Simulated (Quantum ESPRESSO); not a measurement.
## Strain and the band edges of LiBr

Aim: how do the band edges of LiBr move and split under small strains?

Main program and level: Quantum ESPRESSO 7.5; DFT LDA, scalar-relativistic, plane waves, PseudoDojo norm-conserving pseudopotentials.

This is a report of a sequence of runs, with most program output left out.

## (1) Set-up

The structure is cubic, space group Fm-3m (No. 225). Conventional cell: a = 5.501 Å, b = 5.501 Å, c = 5.501 Å, α = 90.00°, β = 90.00°, γ = 90.00°. Li has 6 Br at 2.75 Å nearest. Nearest to Br lie 6 Li at 2.75 Å. Farther neighbours and most contacts between anions are not listed.

## (2) Ground state

The self-consistent density of the unstrained cell, on which its band runs build.

File scf.in:

```
 &control
    calculation='scf',
    prefix='x',
    outdir='./tmp',
    pseudo_dir='./pseudo',
    tprnfor=.true.,
    tstress=.true.,
 /
 &system
    ibrav=0,
    nat=2,
    ntyp=2,
    ecutwfc=74.0,
    occupations='fixed',
    nbnd=7,
 /
 &electrons
    conv_thr=1.0d-12,
    mixing_beta=0.7,
    electron_maxstep=100,
 /
ATOMIC_SPECIES
 Li      6.9400  Li.upf
 Br     79.9040  Br.upf
CELL_PARAMETERS angstrom
     0.000000000    2.750650000    2.750650000
     2.750650000    0.000000000    2.750650000
     2.750650000    2.750650000    0.000000000
ATOMIC_POSITIONS crystal
 Li     0.000000000   0.000000000   0.000000000
 Br     0.500000000   0.500000000   0.500000000
K_POINTS automatic
 8 8 8 0 0 0
```

Started as:

```
OMP_NUM_THREADS=1 mpirun -n 4 pw.x -nk 4 -in scf.in > scf.out
```

Run time: 5 s. Hardware: 4 MPI ranks of Intel Xeon Platinum 8259CL at 2.50GHz (Skylake/Cascade Lake), shared host; peak memory 0.08 GiB; 19 s of CPU time.

This step gave:

| Item | Value |
| --- | --- |
| free energy | -626.2563 eV |
| energy per atom | -313.1281 eV |
| volume per atom | 20.81 Å³ |
| pressure | -2.813 GPa |
| gap on the ground-state mesh | 4.644 eV |

At this level the gap is 4.64 eV on the k-mesh of the self-consistent run, which can miss the band edges.

## (3) Effective masses

Central differences along 13 directions give the curvature at each extremum. Two step lengths are used, which the caption names.

File bands.in:

```
 &control
  verbosity = 'high'
    calculation='bands',
    prefix='x',
    outdir='./tmp',
    pseudo_dir='./pseudo',
 /
 &system
  nbnd = 13
    ibrav=0,
    nat=2,
    ntyp=2,
    ecutwfc=74.0,
    occupations='fixed',
 /
 &electrons
  diago_full_acc = .true.
  diago_thr_init = 1.0d-9
    conv_thr=1.0d-12,
    mixing_beta=0.7,
    electron_maxstep=100,
 /
ATOMIC_SPECIES
 Li      6.9400  Li.upf
 Br     79.9040  Br.upf
CELL_PARAMETERS angstrom
     0.000000000    2.750650000    2.750650000
     2.750650000    0.000000000    2.750650000
     2.750650000    2.750650000    0.000000000
ATOMIC_POSITIONS crystal
 Li     0.000000000   0.000000000   0.000000000
 Br     0.500000000   0.500000000   0.500000000
K_POINTS crystal
 159
   0.000000000  0.000000000  0.000000000 1
   0.000000000  0.003502236  0.003502236 1
   0.003502236  0.000000000  0.003502236 1
   0.003502236  0.003502236  0.000000000 1
   0.002476455  0.002476455  0.004952910 1
  -0.002476455  0.002476455  0.000000000 1
   0.002476455  0.004952910  0.002476455 1
  -0.002476455  0.000000000  0.002476455 1
      [... 151 more points cut here ...]
```

Started as:

```
OMP_NUM_THREADS=1 mpirun -n 4 pw.x -nk 4 -in bands.in > bands.out
```

It took 26 s on 4 MPI ranks; peak memory 0.09 GiB; 1.7 min of CPU time.

This step gave:

| Item | Value |
| --- | --- |
| gap | 4.637 eV |
| least direct gap at the extrema | 4.644 eV |

Principal masses from central differences at 0.008 and 0.03 1/Å; none where several bands meet, where no mass tensor could be fitted or where the gap at the point is too small for a parabola; 0.04 and 0.08 1/Å away from Γ, extrapolated to zero step, since the plane-wave count jumps with k. Band extrema:

| band | point | k1 | k2 | k3 | valleys in the zone | degeneracy | E - E_VBM (eV) | direct gap there (eV) | m1 (m_e) | m2 (m_e) | m3 (m_e) | DOS mass of one valley (m_e) | conductivity mass (m_e) | non-parabolicity (1/eV) |
| --- | --- | --- | --- | --- | --- | --- | --- | --- | --- | --- | --- | --- | --- | --- |
| conduction | Γ | 0 | 0 | 0 | 1 | 1 | 4.637 | 4.644 | 0.337 | 0.337 | 0.337 | 0.337 | 0.337 | - |
| conduction | L | 0 | 0 | 0.5 | 4 | 1 | 5.348 | 5.617 | 0.276 | 0.276 | 1.4 | 0.474 | 0.376 | - |
| valence | Γ-K 0.22 | 0 | 0.0833 | -0.0833 | 12 | 1 | 0 | 5.29 | 0.464 | 1.69 | 10.1 | 2 | 1.05 | - |

The refined gap is 4.637 eV, 7 meV under the value on the ground-state mesh, which misses an extremum.

## (4) Ground state of the strained cell: uniform, +1 %

Uniform scaling of the cell gives the volume potentials and the stiffness against it.

The cell differs from the one that the last finished run ended in (a 3.890 → 3.929 Å, b 3.890 → 3.929 Å, c 3.890 → 3.929 Å).

Edit scf.in of step 2 so:

```diff
@@ -17,3 +17,3 @@
  &electrons
-    conv_thr=1.0d-12,
+    conv_thr=1.0d-10,
     mixing_beta=0.7,
@@ -25,5 +25,5 @@
 CELL_PARAMETERS angstrom
-     0.000000000    2.750650000    2.750650000
-     2.750650000    0.000000000    2.750650000
-     2.750650000    2.750650000    0.000000000
+     0.000000000    2.778156500    2.778156500
+     2.778156500    0.000000000    2.778156500
+     2.778156500    2.778156500    0.000000000
 ATOMIC_POSITIONS crystal
@@ -32,2 +32,2 @@
 K_POINTS automatic
- 8 8 8 0 0 0
+ 6 6 6 0 0 0
```

Started as:

```
OMP_NUM_THREADS=1 mpirun -n 4 pw.x -nk 4 -in scf.in > scf.out
```

Run time: 2.9 s. Hardware: 4 MPI ranks; peak memory 0.4 GiB; 11 s of CPU time.

The run ends at a pressure of -3.36 GPa.

## (5) Strained cell: uniform, +1 %

The levels at the band extrema in this cell.

File bands.in:

```
 &control
  verbosity = 'high'
    calculation='bands',
    prefix='x',
    outdir='./tmp',
    pseudo_dir='./pseudo',
 /
 &system
  nbnd = 11
    ibrav=0,
    nat=2,
    ntyp=2,
    ecutwfc=74.0,
    occupations='fixed',
 /
 &electrons
  diago_full_acc = .true.
  diago_thr_init = 1.0d-9
    conv_thr=1.0d-10,
    mixing_beta=0.7,
    electron_maxstep=100,
 /
ATOMIC_SPECIES
 Li      6.9400  Li.upf
 Br     79.9040  Br.upf
CELL_PARAMETERS angstrom
     0.000000000    2.778156500    2.778156500
     2.778156500    0.000000000    2.778156500
     2.778156500    2.778156500    0.000000000
ATOMIC_POSITIONS crystal
 Li     0.000000000   0.000000000   0.000000000
 Br     0.500000000   0.500000000   0.500000000
K_POINTS crystal
 7
   0.000000000  0.000000000  0.000000000 1
   0.000000000 -0.083290109  0.083290109 1
  -0.083290109  0.000000000  0.083290109 1
  -0.083290109  0.083290109  0.000000000 1
  -0.083290109 -0.166580218 -0.083290109 1
  -0.083290109 -0.083290109 -0.166580218 1
  -0.166580218 -0.083290109 -0.083290109 1
```

Started as:

```
OMP_NUM_THREADS=1 mpirun -n 4 pw.x -nk 4 -in bands.in > bands.out
```

Elapsed: 2 s, on 4 MPI ranks; peak memory 0.4 GiB; 7.1 s of CPU time.

From the highest filled level of the list; bands 1 to 5 are filled. Levels at the listed points:

| k1 | k2 | k3 | band 3 (eV) | band 4 (eV) | band 5 (eV) | band 6 (eV) | band 7 (eV) | band 8 (eV) |
| --- | --- | --- | --- | --- | --- | --- | --- | --- |
| 0 | 0 | 0 | -0.0063 | -0.0063 | -0.0063 | 4.512 | 10.35 | 10.35 |
| 0 | -0.0833 | 0.0833 | -0.6137 | -0.1861 | 0 | 5.156 | 9.432 | 9.984 |
| -0.0833 | 0 | 0.0833 | -0.6137 | -0.1861 | 0 | 5.156 | 9.432 | 9.984 |
| -0.0833 | 0.0833 | 0 | -0.6137 | -0.1861 | 0 | 5.156 | 9.432 | 9.984 |
| -0.0833 | -0.1666 | -0.0833 | -0.6137 | -0.1861 | 0 | 5.156 | 9.432 | 9.984 |
| -0.0833 | -0.0833 | -0.1666 | -0.6137 | -0.1861 | 0 | 5.156 | 9.432 | 9.984 |
| -0.1666 | -0.0833 | -0.0833 | -0.6137 | -0.1861 | 0 | 5.156 | 9.432 | 9.984 |

## (6) Ground state of the strained cell: uniform, -1 %

The same strain reversed: the difference of the two runs gives the linear term.

The cell differs from the one that the last finished run ended in (a 3.929 → 3.851 Å, b 3.929 → 3.851 Å, c 3.929 → 3.851 Å).

Edit scf.in of step 4 so:

```diff
@@ -25,5 +25,5 @@
 CELL_PARAMETERS angstrom
-     0.000000000    2.778156500    2.778156500
-     2.778156500    0.000000000    2.778156500
-     2.778156500    2.778156500    0.000000000
+     0.000000000    2.723143500    2.723143500
+     2.723143500    0.000000000    2.723143500
+     2.723143500    2.723143500    0.000000000
 ATOMIC_POSITIONS crystal
```

Started as:

```
OMP_NUM_THREADS=1 mpirun -n 4 pw.x -nk 4 -in scf.in > scf.out
```

The job ended after 2.6 s (4 MPI ranks; peak memory 0.4 GiB; 9.7 s of CPU time).

The run ends at a pressure of -2.15 GPa.

## (7) Strained cell: uniform, -1 %

Edit bands.in of step 5 so:

```diff
@@ -26,5 +26,5 @@
 CELL_PARAMETERS angstrom
-     0.000000000    2.778156500    2.778156500
-     2.778156500    0.000000000    2.778156500
-     2.778156500    2.778156500    0.000000000
+     0.000000000    2.723143500    2.723143500
+     2.723143500    0.000000000    2.723143500
+     2.723143500    2.723143500    0.000000000
 ATOMIC_POSITIONS crystal
```

Started as:

```
OMP_NUM_THREADS=1 mpirun -n 4 pw.x -nk 4 -in bands.in > bands.out
```

Run time: 1.9 s. Hardware: 4 MPI ranks; peak memory 0.4 GiB; 6.9 s of CPU time.

From the highest filled level of the list; bands 1 to 5 are filled. Levels at the listed points:

| k1 | k2 | k3 | band 3 (eV) | band 4 (eV) | band 5 (eV) | band 6 (eV) | band 7 (eV) | band 8 (eV) |
| --- | --- | --- | --- | --- | --- | --- | --- | --- |
| 0 | 0 | 0 | -0.0077 | -0.0077 | -0.0077 | 4.77 | 10.4 | 10.4 |
| 0 | -0.0833 | 0.0833 | -0.6648 | -0.2099 | 0 | 5.43 | 9.489 | 10.12 |
| -0.0833 | 0 | 0.0833 | -0.6648 | -0.2099 | 0 | 5.43 | 9.489 | 10.12 |
| -0.0833 | 0.0833 | 0 | -0.6648 | -0.2099 | 0 | 5.43 | 9.489 | 10.12 |
| -0.0833 | -0.1666 | -0.0833 | -0.6648 | -0.2099 | 0 | 5.43 | 9.489 | 10.12 |
| -0.0833 | -0.0833 | -0.1666 | -0.6648 | -0.2099 | 0 | 5.43 | 9.489 | 10.12 |
| -0.1666 | -0.0833 | -0.0833 | -0.6648 | -0.2099 | 0 | 5.43 | 9.489 | 10.12 |

## (8) Ground state of the strained cell: along z, +1 %

A stretch along z lowers the symmetry: it can split degenerate edges and shift valleys on the z axis against those on x and y.

The cell differs from the one that the last finished run ended in (a 3.851 → 3.910 Å, b 3.851 → 3.910 Å, c 3.851 → 3.890 Å, γ 60.0 → 59.7°).

Edit scf.in of step 6 so:

```diff
@@ -25,5 +25,5 @@
 CELL_PARAMETERS angstrom
-     0.000000000    2.723143500    2.723143500
-     2.723143500    0.000000000    2.723143500
-     2.723143500    2.723143500    0.000000000
+     0.000000000    2.750650000    2.778156500
+     2.750650000    0.000000000    2.778156500
+     2.750650000    2.750650000    0.000000000
 ATOMIC_POSITIONS crystal
```

Started as:

```
OMP_NUM_THREADS=1 mpirun -n 4 pw.x -nk 4 -in scf.in > scf.out
```

The job ended after 4.3 s (4 MPI ranks; peak memory 0.4 GiB).

The run ends at a pressure of -3.00 GPa.

## (9) Strained cell: along z, +1 %

Edit bands.in of step 7 so:

```diff
@@ -26,5 +26,5 @@
 CELL_PARAMETERS angstrom
-     0.000000000    2.723143500    2.723143500
-     2.723143500    0.000000000    2.723143500
-     2.723143500    2.723143500    0.000000000
+     0.000000000    2.750650000    2.778156500
+     2.750650000    0.000000000    2.778156500
+     2.750650000    2.750650000    0.000000000
 ATOMIC_POSITIONS crystal
```

Started as:

```
OMP_NUM_THREADS=1 mpirun -n 4 pw.x -nk 4 -in bands.in > bands.out
```

The job ended after 1.9 s (4 MPI ranks; peak memory 0.4 GiB; 6.7 s of CPU time).

From the highest filled level of the list; bands 1 to 5 are filled. Levels at the listed points:

| k1 | k2 | k3 | band 3 (eV) | band 4 (eV) | band 5 (eV) | band 6 (eV) | band 7 (eV) | band 8 (eV) |
| --- | --- | --- | --- | --- | --- | --- | --- | --- |
| 0 | 0 | 0 | -0.029 | -0.029 | 0 | 4.582 | 10.3 | 10.38 |
| 0 | -0.0833 | 0.0833 | -0.6357 | -0.2165 | -0.0097 | 5.232 | 9.451 | 9.991 |
| -0.0833 | 0 | 0.0833 | -0.6357 | -0.2165 | -0.0097 | 5.232 | 9.451 | 9.991 |
| -0.0833 | 0.0833 | 0 | -0.6579 | -0.1858 | -0.0182 | 5.232 | 9.416 | 10.01 |
| -0.0833 | -0.1666 | -0.0833 | -0.6357 | -0.2165 | -0.0097 | 5.232 | 9.451 | 9.991 |
| -0.0833 | -0.0833 | -0.1666 | -0.6579 | -0.1858 | -0.0182 | 5.232 | 9.416 | 10.01 |
| -0.1666 | -0.0833 | -0.0833 | -0.6357 | -0.2165 | -0.0097 | 5.232 | 9.451 | 9.991 |

## (10) Ground state of the strained cell: along z, -1 %

The cell differs from the one that the last finished run ended in (a 3.910 → 3.871 Å, b 3.910 → 3.871 Å, α 60.2 → 59.8°, β 60.2 → 59.8°, γ 59.7 → 60.3°).

Edit scf.in of step 8 so:

```diff
@@ -25,4 +25,4 @@
 CELL_PARAMETERS angstrom
-     0.000000000    2.750650000    2.778156500
-     2.750650000    0.000000000    2.778156500
+     0.000000000    2.750650000    2.723143500
+     2.750650000    0.000000000    2.723143500
      2.750650000    2.750650000    0.000000000
```

Started as:

```
OMP_NUM_THREADS=1 mpirun -n 4 pw.x -nk 4 -in scf.in > scf.out
```

It took 4.2 s on 4 MPI ranks; peak memory 0.4 GiB; 16 s of CPU time.

The run ends at a pressure of -2.59 GPa.

## (11) Strained cell: along z, -1 %

Edit bands.in of step 9 so:

```diff
@@ -26,4 +26,4 @@
 CELL_PARAMETERS angstrom
-     0.000000000    2.750650000    2.778156500
-     2.750650000    0.000000000    2.778156500
+     0.000000000    2.750650000    2.723143500
+     2.750650000    0.000000000    2.723143500
      2.750650000    2.750650000    0.000000000
```

Started as:

```
OMP_NUM_THREADS=1 mpirun -n 4 pw.x -nk 4 -in bands.in > bands.out
```

It took 1.9 s on 4 MPI ranks; peak memory 0.4 GiB; 6.7 s of CPU time.

From the highest filled level of the list; bands 1 to 5 are filled. Levels at the listed points:

| k1 | k2 | k3 | band 3 (eV) | band 4 (eV) | band 5 (eV) | band 6 (eV) | band 7 (eV) | band 8 (eV) |
| --- | --- | --- | --- | --- | --- | --- | --- | --- |
| 0 | 0 | 0 | -0.0345 | -0.0029 | -0.0029 | 4.675 | 10.35 | 10.35 |
| 0 | -0.0833 | 0.0833 | -0.6617 | -0.1968 | -0.0091 | 5.33 | 9.453 | 10.04 |
| -0.0833 | 0 | 0.0833 | -0.6617 | -0.1968 | -0.0091 | 5.33 | 9.453 | 10.04 |
| -0.0833 | 0.0833 | 0 | -0.6378 | -0.2298 | 0 | 5.33 | 9.487 | 10.07 |
| -0.0833 | -0.1666 | -0.0833 | -0.6617 | -0.1968 | -0.0091 | 5.33 | 9.453 | 10.04 |
| -0.0833 | -0.0833 | -0.1666 | -0.6378 | -0.2298 | 0 | 5.33 | 9.487 | 10.07 |
| -0.1666 | -0.0833 | -0.0833 | -0.6617 | -0.1968 | -0.0091 | 5.33 | 9.453 | 10.04 |

## (12) Ground state of the strained cell: shear along [111], +1 %

A shear along [111] gives the trigonal potential and C44.

The cell differs from the one that the last finished run ended in (a 3.871 → 3.929 Å, b 3.871 → 3.929 Å, c 3.890 → 3.929 Å, α 59.8 → 58.7°, β 59.8 → 58.7°, γ 60.3 → 58.7°).

Edit scf.in of step 10 so:

```diff
@@ -25,5 +25,5 @@
 CELL_PARAMETERS angstrom
-     0.000000000    2.750650000    2.723143500
-     2.750650000    0.000000000    2.723143500
-     2.750650000    2.750650000    0.000000000
+     0.055013000    2.778156500    2.778156500
+     2.778156500    0.055013000    2.778156500
+     2.778156500    2.778156500    0.055013000
 ATOMIC_POSITIONS crystal
```

Started as:

```
OMP_NUM_THREADS=1 mpirun -n 4 pw.x -nk 4 -in scf.in > scf.out
```

It took 4.4 s on 4 MPI ranks; peak memory 0.4 GiB; 17 s of CPU time.

The run ends at a pressure of -2.79 GPa.

## (13) Strained cell: shear along [111], +1 %

Edit bands.in of step 11 so:

```diff
@@ -26,5 +26,5 @@
 CELL_PARAMETERS angstrom
-     0.000000000    2.750650000    2.723143500
-     2.750650000    0.000000000    2.723143500
-     2.750650000    2.750650000    0.000000000
+     0.055013000    2.778156500    2.778156500
+     2.778156500    0.055013000    2.778156500
+     2.778156500    2.778156500    0.055013000
 ATOMIC_POSITIONS crystal
```

Started as:

```
OMP_NUM_THREADS=1 mpirun -n 4 pw.x -nk 4 -in bands.in > bands.out
```

Wall time 2 s (4 MPI ranks); peak memory 0.4 GiB.

From the highest filled level of the list; bands 1 to 5 are filled. Levels at the listed points:

| k1 | k2 | k3 | band 3 (eV) | band 4 (eV) | band 5 (eV) | band 6 (eV) | band 7 (eV) | band 8 (eV) |
| --- | --- | --- | --- | --- | --- | --- | --- | --- |
| 0 | 0 | 0 | -0.1959 | -0.0025 | -0.0025 | 4.571 | 10.01 | 10.47 |
| 0 | -0.0833 | 0.0833 | -0.6628 | -0.286 | -0.0844 | 5.218 | 9.475 | 9.98 |
| -0.0833 | 0 | 0.0833 | -0.6628 | -0.286 | -0.0844 | 5.218 | 9.475 | 9.98 |
| -0.0833 | 0.0833 | 0 | -0.6628 | -0.286 | -0.0844 | 5.218 | 9.475 | 9.98 |
| -0.0833 | -0.1666 | -0.0833 | -0.7512 | -0.2506 | 0 | 5.228 | 9.305 | 10 |
| -0.0833 | -0.0833 | -0.1666 | -0.7512 | -0.2506 | 0 | 5.228 | 9.305 | 10 |
| -0.1666 | -0.0833 | -0.0833 | -0.7512 | -0.2506 | 0 | 5.228 | 9.305 | 10 |

[end of part 1 of 2]

[Launcher and loader lines and one remark on files are left out of these logs.]

[Logs are printed without paths, hosts, clocks, repeated set-up lines and the standing remarks that a program may print on its own settings, such as how far it seeks lower states.]

[Hosts, paths, dates, database ids (printed as entryN), source tags and the programs' standing remarks are cut or masked in the printed files.]
